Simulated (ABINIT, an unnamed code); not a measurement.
# Excitons of CsH (Fm-3m): kernels and approximations, part 3 of 3

Aim: the absorption spectrum of CsH (Fm-3m) with electron-hole interaction, and what each part of the kernel does.

ABINIT 10.8.3.22 (patched build) and the unnamed code; LDA and many-body steps on it, plane waves. Known limits of the many-body steps: not at the basis limit; no spin-orbit coupling; bindings not settled in the k mesh.

So far. Step 9 (Dielectric constant by perturbation theory): The field response gives a mean ε∞ of 3.28, which the model screening below takes as its input. Step 11 (Empty states on the mesh, 4×4×4 mesh, 19 bands): On this mesh the gap is 2.112 eV.

The database entry behind the starting cell differs from later determinations by our own check (0.1 to 0.3 % short, probably kX units), so it need not match the best structure at ambient conditions.

## (12) Shifted k mesh (4×4×4)

This step: Bethe-Salpeter equation on LDA with a scissors shift, plane waves, norm-conserving pseudopotentials.

The input, run.abi:

```
acell 3*1.0 Angstrom
rprim 
  -0.000000000000 3.188000000000 3.188000000000
  3.188000000000 -0.000000000000 3.188000000000
  3.188000000000 3.188000000000 -0.000000000000
ntypat 2
znucl 55 1
natom 2
typat 1 2
xred 
  0.000000000000 0.000000000000 0.000000000000
  0.500000000000 0.500000000000 0.500000000000
pp_dirpath "pseudos"
pseudos "Cs.upf, H.upf"
ecut 31
ngkpt 4 4 4
nshiftk 1
shiftk 0.11 0.21 0.31
kptopt 3
chksymbreak 0
istwfk *1
occopt 1
irdwfk 1
optdriver 99
bs_calctype 1
mbpt_sciss 2.027 eV
bs_loband 4
nband 11
bs_exchange_term 1
bs_coulomb_term 21
bs_coupling 0
bs_algorithm 2
bs_freq_mesh 0 10 0.1 eV
zcut 0.15 eV
ecuteps 3
ecutwfn 15.5
inclvkb 2
mdf_epsinf 3.28
irdden 1
bs_haydock_niter 300
bs_haydock_tol -0.02 0
indata_prefix "in"
outdata_prefix "out"
tmpdata_prefix "tmp"
```

Command:

```bash
$ abinit run.abi > log
```

Numbers of over 12 decimals in the logs are rounded to 6 here.

The log of the run:

```text
.Version 10.8.3.22 of ABINIT. v10.8.2 released Aug 2026.

 Symmetries : space group Fm -3 m (#225); Bravais cF (face-center cubic)
[... echo of the input left out ...]
== DATASET  1 ==================================================================
-   mpi_nproc: 1, omp_nthreads: -1 (-1 if OMP is not activated)

--- !DatasetInfo
iteration_state: {dtset: 1, }
dimensions: {natom: 2, nkpt: 64, mband: 11, nsppol: 1, nspinor: 1, nspden: 1, mpw: 1296, }
cutoff_energies: {ecut:  15.5, pawecutdg:  -1.0, }
[...]
0.1000   3.0660   0.0042   2.4433   0.0010   2.7921   0.0021
   0.2000   3.0702   0.0085   2.4442   0.0019   2.7942   0.0042
[...]
0.8000   3.1619   0.0409   2.4640   0.0081   2.8374   0.0180
   0.9000   3.1911   0.0487   2.4698   0.0092   2.8502   0.0207

== END DATASET(S) ==============================================================
================================================================================

 -outvars: echo values of variables after computation  --------
           etotal      0.0000000000E+00
            nband          11
             nkpt          64
          spgroup         225
 [... the other variables as echoed above ...]

 Calculation completed.
```

This step gave:

| Item | Value |
| --- | --- |
| direct gap of the transition levels | 4.139 eV |
| transitions in the window | 768 |
| Coulomb term of one mesh cell | 0.7762 eV |

Mean over the three Cartesian directions of q; broadening 0.15 eV; transition window only. Limits: finite bands, cutoff and mesh; no spin-orbit coupling; exciton not shown settled in the k mesh. ε₂ against photon energy; read off at these points:

```
photon energy (eV)     BSE  no electron-hole interaction  Kohn-Sham, no shift
              0.00       0                             0                    0
              0.30  0.0063                       0.00293               0.0129
              0.50  0.0107                       0.00493               0.0224
              0.80  0.0179                       0.00807               0.0404
              1.10  0.0265                        0.0115               0.0684
              1.40  0.0373                        0.0155                0.123
              1.60  0.0465                        0.0186                0.206
              1.90  0.0656                        0.0241                0.705
              2.20  0.0962                        0.0311                 1.92
              2.40    0.13                        0.0372                0.684
              2.70   0.232                        0.0497                0.436
              3.00   0.573                        0.0697                0.956
              3.20    1.57                        0.0916                 2.49
              3.40    3.76                         0.128                 2.84
              3.50    2.62                         0.158                 2.70
              3.80   0.811                         0.390                 1.75
              4.10    1.27                          1.93                0.921
              4.30    3.59                          1.32                 1.05
              4.40    4.42                         0.777                 1.39
              4.60    3.15                         0.450                 2.77
              4.90    2.06                         0.602                 2.92
              5.10    1.40                          1.38                 2.41
              5.40    1.14                          2.88                 1.97
              5.70    2.86                          2.47                 3.95
              5.90    4.66                          1.44                 3.82
              6.20    2.37                         0.907                 1.72
              6.50    1.79                          1.73                 1.16
              6.80    4.09                          3.53                 1.42
              7.00    2.94                          2.81                 1.52
              7.30    1.24                          1.70                 1.63
              7.60   0.848                          3.20                0.763
              7.80   0.687                          4.23                0.715
              8.10    1.06                          2.35                0.796
              8.40    1.16                          1.54                0.861
              8.50    1.21                          1.23                0.983
              8.60    1.10                          1.09                0.910
              8.90   0.517                          1.49                0.820
              9.20   0.639                          1.61                0.681
              9.50   0.604                          1.14                0.429
              9.70   0.693                         0.673                0.281
             10.00   0.616                         0.856                0.475
```

## (13) Empty states on the mesh, 6×6×6 mesh, 19 bands

This step: DFT, LDA, plane waves, norm-conserving pseudopotentials.

The input, run.abi:

```
acell 3*1.0 Angstrom
rprim 
  -0.000000000000 3.188000000000 3.188000000000
  3.188000000000 -0.000000000000 3.188000000000
  3.188000000000 3.188000000000 -0.000000000000
ntypat 2
znucl 55 1
natom 2
typat 1 2
xred 
  0.000000000000 0.000000000000 0.000000000000
  0.500000000000 0.500000000000 0.500000000000
pp_dirpath "pseudos"
pseudos "Cs.upf, H.upf"
ecut 31
ngkpt 6 6 6
nshiftk 1
shiftk 0.11 0.21 0.31
kptopt 3
chksymbreak 0
iscf -2
irdden 1
istwfk *1
nband 19
nbdbuf 4
tolwfr 1e-09
nstep 60
prtvol 0
indata_prefix "in"
outdata_prefix "out"
tmpdata_prefix "tmp"
```

Command:

```bash
$ abinit run.abi > log
```

The log of the run:

```text
.Version 10.8.3.22 of ABINIT. v10.8.2 released Aug 2026.

 Symmetries : space group Fm -3 m (#225); Bravais cF (face-center cubic)
[... echo of the input left out ...]
== DATASET  1 ==================================================================
-   mpi_nproc: 1, omp_nthreads: -1 (-1 if OMP is not activated)

--- !DatasetInfo
iteration_state: {dtset: 1, }
dimensions: {natom: 2, nkpt: 216, mband: 19, nsppol: 1, nspinor: 1, nspden: 1, mpw: 3637, }
cutoff_energies: {ecut:  31.0, pawecutdg:  -1.0, }
[...]
-0.72631   -0.22639   -0.22590   -0.22580   -0.00295    0.24618    0.24918    0.24925
   0.27037    0.31129    0.31524    0.36199    0.39859    0.40045    0.40544    0.59183
   0.59260    0.59354    0.65962
 prteigrs : prtvol=0 or 1, do not print more k-points.

== END DATASET(S) ==============================================================
================================================================================

 -outvars: echo values of variables after computation  --------
            nband          19
             nkpt         216
          spgroup         225
 [... the other variables as echoed above ...]

 Calculation completed.
```

Hardware: 1 MPI rank.

This step gave:

```
gap                                                           : 2.027 eV
k of the valence top                                          : -0.4817, 0.035, 0.0517
k of the conduction bottom                                    : -0.4817, 0.035, 0.0517
least direct gap                                              : 2.027 eV
k points computed                                             : 216
lowest point of the top converged band, above the valence top : 9.311 eV
```

On this mesh the gap is 2.027 eV.

## (14) Denser, shifted k mesh (6×6×6)

This step: Bethe-Salpeter equation on LDA with a scissors shift, plane waves, norm-conserving pseudopotentials.

Edit run.abi of step 13 so:

```diff
@@ -20,10 +20,23 @@
 chksymbreak 0
-iscf -2
+istwfk *1
+occopt 1
+irdwfk 1
+optdriver 99
+bs_calctype 1
+mbpt_sciss 2.027 eV
+bs_loband 4
+nband 11
+bs_exchange_term 1
+bs_coulomb_term 21
+bs_coupling 0
+bs_algorithm 2
+bs_freq_mesh 0 10 0.1 eV
+zcut 0.15 eV
+ecuteps 3
+ecutwfn 15.5
+inclvkb 2
+mdf_epsinf 3.28
 irdden 1
-istwfk *1
-nband 19
-nbdbuf 4
-tolwfr 1e-09
-nstep 60
-prtvol 0
+bs_haydock_niter 300
+bs_haydock_tol -0.02 0
 indata_prefix "in"
```

Command:

```bash
$ abinit run.abi > log
```

The log of the run:

```text
.Version 10.8.3.22 of ABINIT. v10.8.2 released Aug 2026.

 Symmetries : space group Fm -3 m (#225); Bravais cF (face-center cubic)
[... echo of the input left out ...]
== DATASET  1 ==================================================================
-   mpi_nproc: 1, omp_nthreads: -1 (-1 if OMP is not activated)

--- !DatasetInfo
iteration_state: {dtset: 1, }
dimensions: {natom: 2, nkpt: 216, mband: 11, nsppol: 1, nspinor: 1, nspden: 1, mpw: 1295, }
cutoff_energies: {ecut:  15.5, pawecutdg:  -1.0, }
[...]
0.1000   3.0085   0.0037   2.4179   0.0009   2.7534   0.0019
   0.2000   3.0121   0.0074   2.4188   0.0018   2.7554   0.0039
[...]
0.8000   3.0905   0.0343   2.4374   0.0076   2.7949   0.0164
   0.9000   3.1150   0.0406   2.4428   0.0086   2.8066   0.0188

== END DATASET(S) ==============================================================
================================================================================

 -outvars: echo values of variables after computation  --------
           etotal      0.0000000000E+00
            nband          11
             nkpt         216
          spgroup         225
 [... the other variables as echoed above ...]

 Calculation completed.
```

Hardware: 1 MPI rank.

Numbers from this step:

```yaml
direct_gap_of_the_transition_levels: 4.054 eV
transitions_in_the_window: 2592
coulomb_term_of_one_mesh_cell: 0.5174 eV
```

## (15) Window without empty bands

Edit run.abi of step 14 so:

```diff
@@ -15,6 +15,6 @@
 ecut 31
-ngkpt 6 6 6
+ngkpt 4 4 4
 nshiftk 1
-shiftk 0.11 0.21 0.31
-kptopt 3
+shiftk 0 0 0
+kptopt 1
 chksymbreak 0
@@ -27,16 +27,13 @@
 bs_loband 4
-nband 11
+nband 5
 bs_exchange_term 1
-bs_coulomb_term 21
+bs_coulomb_term 11
 bs_coupling 0
-bs_algorithm 2
-bs_freq_mesh 0 10 0.1 eV
+bs_algorithm 1
+bs_freq_mesh 0 7 0.05 eV
 zcut 0.15 eV
-ecuteps 3
+ecuteps 3.6
 ecutwfn 15.5
 inclvkb 2
-mdf_epsinf 3.28
-irdden 1
-bs_haydock_niter 300
-bs_haydock_tol -0.02 0
+irdscr 1
 indata_prefix "in"
```

Command:

```bash
$ abinit run.abi > log
```

The log of the run:

```text
.Version 10.8.3.22 of ABINIT. v10.8.2 released Aug 2026.

 Symmetries : space group Fm -3 m (#225); Bravais cF (face-center cubic)
================================================================================
 Values of the parameters that define the memory need of the present run
     intxc =       0    ionmov =       0      iscf =       7    lmnmax =       8
     lnmax =       8     mgfft =      32  mpssoang =       4    mqgrid =    3001
     natom =       2  nloc_mem =       1    nspden =       1   nspinor =       1
    nsppol =       1      nsym =      48    n1xccc =    2501    ntypat =       2
    occopt =       1   xclevel =       1
-    mband =           5        mffmem =           1         mkmem =           8
       mpw =        1287          nfft =       32768          nkpt =           8
================================================================================
  Rough estimation (10% accuracy) of disk space for files :
================================================================================

--------------------------------------------------------------------------------
------------- Echo of variables that govern the present computation ------------
--------------------------------------------------------------------------------
 -outvars: echo values of preprocessed input variables --------
            acell      1.8897261259E+00  1.8897261259E+00  1.8897261259E+00 Bohr

     bs_algorithm           1
     bs_freq_mesh      0.00000000E+00  2.57245255E-01  1.83746611E-03 Hartree
        bs_loband           4
      chksymbreak           0
             ecut      1.55000000E+01 Hartree
          ecuteps      3.60000000E+00 Hartree
          ecutwfn      1.55000000E+01 Hartree
-          fftalg         112
           irdscr           1
[...]
--- Pseudopotential description ------------------------------------------------
- Cs Generated using ONCVPSP code by D. R. Hamann
- 55.00000   9.00000  201201                  znucl, zion, pspdat
12 -1012 3 -1 2328                            pspcod,pspxc,lmax,lloc,mmax
     nproj     2     2     2     2
  pspatm : epsatm=   21.68725381
         --- l  ekb(1:nproj) -->
[...]
3   -7.986022   -1.958771
 pspatm: atomic psp has been read  and splines computed

- H Generated using ONCVPSP code by D. R. Hamann
-  1.00000   1.00000  180309                  znucl, zion, pspdat
12 -1012 1 -1 1180                            pspcod,pspxc,lmax,lloc,mmax
     nproj     2     1     0     0
  pspatm : epsatm=    0.35439867
         --- l  ekb(1:nproj) -->
             0   -1.665338   -0.519510
             1   -0.275071
 pspatm: atomic psp has been read  and splines computed

   2.20416525E+02                                ecore*ucvol(ha*bohr**3)
--------------------------------------------------------------------------------

 ==== K-mesh for the wavefunctions ====
 Number of points in the irreducible wedge :     8
 Reduced coordinates and weights :

     1)     0.00000000E+00  0.00000000E+00  0.00000000E+00       0.01563
     2)     2.50000000E-01  0.00000000E+00  0.00000000E+00       0.12500
     3)     5.00000000E-01  0.00000000E+00  0.00000000E+00       0.06250
[...]
Together with 48 symmetry operations and time-reversal symmetry
 yields    64 points in the full Brillouin Zone.

 ==== Q-mesh for the screening function ====
 Number of points in the irreducible wedge :     8
 Reduced coordinates and weights :

[...]
7)     5.00000000E-01  5.00000000E-01  0.00000000E+00       0.04688
     8)    -2.50000000E-01  5.00000000E-01  2.50000000E-01       0.09375

 Together with 48 symmetry operations and time-reversal symmetry
 yields    64 points in the full Brillouin Zone.

--- !ERROR
message: |
    BSp%nbnds cannot be smaller than homo
    while BSp%nbnds = 5 and Dtset%nelect =    10.00

--- from the log ---
BSp%nbnds cannot be smaller than homo
    while BSp%nbnds = 5 and Dtset%nelect =    10.00
```

The run stopped with an error.

The program's words: BSp%nbnds cannot be smaller than homo while BSp%nbnds = 5 and Dtset%nelect =    10.00

The fault put into this input: window without empty bands.

## (16) The runs together

```
                                   run   mesh  transitions  broadening (eV)  direct gap (eV)  lowest state (eV)  binding (eV)  mesh cell's term (eV)  tallest peak (eV)  height
                              excitons  4×4×4          768             0.15            3.983              3.190         0.793                  0.785               4.50    4.92
            triplet (no exchange term)  4×4×4          384             0.15            3.983              3.151         0.832                  0.785                  -       -
                   beyond Tamm-Dancoff  4×4×4          384             0.15            3.983              3.190         0.793                  0.785               4.55    4.92
RPA with local fields (no direct term)  4×4×4          768             0.15            3.983                  -             -                      -               7.80    4.48
                       model screening  4×4×4          768             0.15            3.983                  -             -                  0.776               4.60    5.25
                shifted k mesh (4×4×4)  4×4×4          768             0.15            4.139                  -             -                  0.776               5.90    4.66
        denser, shifted k mesh (6×6×6)  6×6×6         2592             0.15            4.054                  -             -                  0.517               5.90    3.71
```

## (17) What came out

```json
{
 "excitons": "lowest state 3.190 eV (not settled in the k mesh)",
 "triplet (no exchange term)": "lowest state 3.151 eV (not settled in the k mesh)",
 "beyond Tamm-Dancoff": "lowest state 3.190 eV (not settled in the k mesh)",
 "RPA with local fields (no direct term)": "tallest peak 7.8 eV",
 "model screening": "tallest peak 4.6 eV",
 "shifted k mesh (4×4×4)": "tallest peak 5.9 eV",
 "denser, shifted k mesh (6×6×6)": "tallest peak 5.9 eV"
}
```

**Reading.** On the 4×4×4 mesh the lowest exciton lies at 3.190 eV, 0.793 eV below the direct gap; one cell of the mesh carries a screened Coulomb term of 0.79 eV, so this binding is not shown settled. Triplet (no exchange term), against «excitons (4×4×4)»: the lowest state moves by −0.039 eV (keys changed: nband, bs_exchange_term and bs_freq_mesh). Triplets are dark. Beyond Tamm-Dancoff, against «excitons (4×4×4)»: the lowest state stays within 0.01 eV (keys changed: nband, bs_coupling and bs_freq_mesh). RPA with local fields (no direct term), against «excitons (4×4×4)»: the tallest peak goes from 4.50 eV to 7.80 eV (keys changed: bs_coulomb_term, bs_algorithm, bs_haydock_niter and bs_haydock_tol). Model screening, against «excitons (4×4×4)»: the tallest peak goes from 4.50 eV to 4.60 eV (keys changed: bs_coulomb_term, bs_algorithm, irdscr, mdf_epsinf, irdden, bs_haydock_niter and bs_haydock_tol). Shifted k mesh (4×4×4), against «model screening (4×4×4)»: the tallest peak goes from 4.60 eV to 5.90 eV (keys changed: shiftk, kptopt and ecuteps). Denser, shifted k mesh (6×6×6), against «shifted k mesh (4×4×4)»: the tallest peak stays (keys changed: ngkpt). For «beyond Tamm-Dancoff» the program prints the energy to 0.01 eV alone, so further digits and smaller shifts mean nothing. A rigid shift treats all transitions alike. In the G0W0 table the openings from the upper filled bands to the empty bands at the same k run from +2.03 to +2.78 eV (median +2.74), where the shift is +2.03 eV, so peaks stand off by such differences. Lines within a few meV of each other can be one level split by numerical noise, or distinct levels. Screening is static and electronic alone, and only transitions inside the band window count. The many-body steps are scalar-relativistic: spin-orbit coupling is not in them.

[Paths, hosts, dates, memory and timing lines, banners, echoed tables and standing remarks are left out of the program output.]

[Logs are printed without paths, hosts, clocks, repeated set-up lines and the standing remarks that a program may print on its own settings, such as how far it seeks lower states.]

[Runs of the session that timed out or met a known fault of the program may be left out.]

[Hosts, paths, dates, database ids (printed as entryN), source tags and the programs' standing remarks are cut or masked in the printed files.]

[G0W0 gaps are taken among the corrected bands and points alone; a level outside them can change the order at an edge.]

[Where the unnamed code stands beside ABINIT at settings called matched, ABINIT's density can come from a denser mesh and the files from another edition; pairs whose starting gaps differed by over 0.03 eV were left out, so agreement reads better than it is.]
